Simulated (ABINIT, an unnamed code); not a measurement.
# Osmium: vibrational entropy S against temperature, fitted and tested on a withheld row

System: Osmium, 2 Os in the cell, space group P6_3/mmc. Cell as run: a = 2.712, b = 2.712, c = 4.293 Å, angles 90.0, 90.0, 120.0°, 2 atoms.

Method: DFT LDA, scalar-relativistic, plane waves, PseudoDojo norm-conserving pseudopotentials (ABINIT 10.8.3). Settings shared by all rows: cutoff 33 Ha, 12×12×6 k-mesh, nonlocal form Legendre, Gaussian occupations, smearing width 0.01 Ha, 3×3×2 q-mesh, DOS mesh 19×19×10. The base run prints -0.70 GPa, mostly the error of a finite basis; the relaxation, with a smoothed and higher cutoff, had brought the cell to rest. These are harmonic frequencies at zero temperature: anharmonic shifts and linewidths and thermal expansion are left out. Spin-orbit coupling is left out, which can matter for the heavy elements here. Electron-phonon sums were run after this but are left out, since no second program bore their λ out within 30 %; a λ that a log prints is not taken as a result. The q mesh stands for a supercell only 8.1 Å across, so branches between the solved wavevectors are rough. The cutoff lies under the value recommended for these files.

Harmonic thermodynamic functions per atom, summed over the density of states scaled to three modes an atom; melting is ignored.

Computed values, one withheld:

| temperature (K) | vibrational entropy S (J/mol-atom/K) |
| --- | --- |
| 0 | 0.00 |
| 50 | 1.75 |
| 100 | 8.95 |
| 200 | 22.27 |
| 300 | 31.54 |
| 400 | 38.41 |
| 500 | 43.83 |
| 600 | 48.30 |
| 700 | ? |
| 800 | 55.40 |
| 900 | 58.32 |
| 1000 | 60.93 |

**Question.** Fit the rows given and predict the vibrational entropy S at temperature = 700 K.

**Law.** At high temperature the harmonic entropy is S = 3R [ln(T/θ₀) + 1] + b/T², with kθ₀ the geometric mean of ħω, so S − 3R ln T is a straight line in 1/T² (3R = 24.943 J/(mol K), T in K). Only rows from 300 K up are used. In symbols, S − 3R ln T = c0 + c1 (10⁴/T²), with vibrational entropy S in J/mol-atom/K.

**Fit.** Least squares on 7 rows: the means are 0.0399084 for 10⁴/T² and -111.183 for S − 3R ln T; the sums about the means are Sxx = 0.00797109 and Sxy = 0.0505237. So c1 = Sxy/Sxx = 6.3384 and c0 = -111.183 − c1 × 0.0399084 = -111.436.

| temperature (K) | 10⁴/T² | S − 3R ln T | computed | fit | computed − fit |
| --- | --- | --- | --- | --- | --- |
| 300 | 0.11111 | -110.7317 | 31.54 | 31.540 | 0.000 |
| 400 | 0.0625 | -111.0375 | 38.41 | 38.408 | 0.002 |
| 500 | 0.04 | -111.1835 | 43.83 | 43.831 | -0.001 |
| 600 | 0.027778 | -111.2612 | 48.30 | 48.301 | -0.001 |
| 800 | 0.015625 | -111.3369 | 55.40 | 55.400 | 0.000 |
| 900 | 0.012346 | -111.3549 | 58.32 | 58.317 | 0.003 |
| 1000 | 0.01 | -111.3729 | 60.93 | 60.930 | 0.000 |

The intercept is 3R (1 − ln θ₀), so θ₀ = exp(1 − c0/3R) = 237 K, or 165 cm⁻¹.

**Prediction.** At temperature = 700 K, 10⁴/T² = 0.020408, the fit gives S − 3R ln T = -111.3066, so the law predicts 52.100 J/mol-atom/K. The computed value is 52.10 J/mol-atom/K, within one unit of its last digit of the prediction. The row lies between fitted rows, so this is an interpolation.

Measured cost of this study's runs, whether or not they are used above (ABINIT, LDA, Os, 2 atoms, k-mesh 12×12×6, cutoff 33 Ha), on shared hosts:

| run | q-mesh | hardware | wall time |
| --- | --- | --- | --- |
| single point | – | 16 MPI ranks of Arm Neoverse V2 | 9.1 s |
| phonons by linear response | 3×3×2 | 16 MPI ranks of Arm Neoverse V2 | 15 min |
| phonon density of states | 3×3×2 | 1 thread of Arm Neoverse V2 | 0.69 s |

Each time is that of one step. Some steps read the files of earlier runs, which need not all be listed here.

[Hosts, paths, dates, database ids (printed as entryN), source tags and the programs' standing remarks are cut or masked in the printed files.]
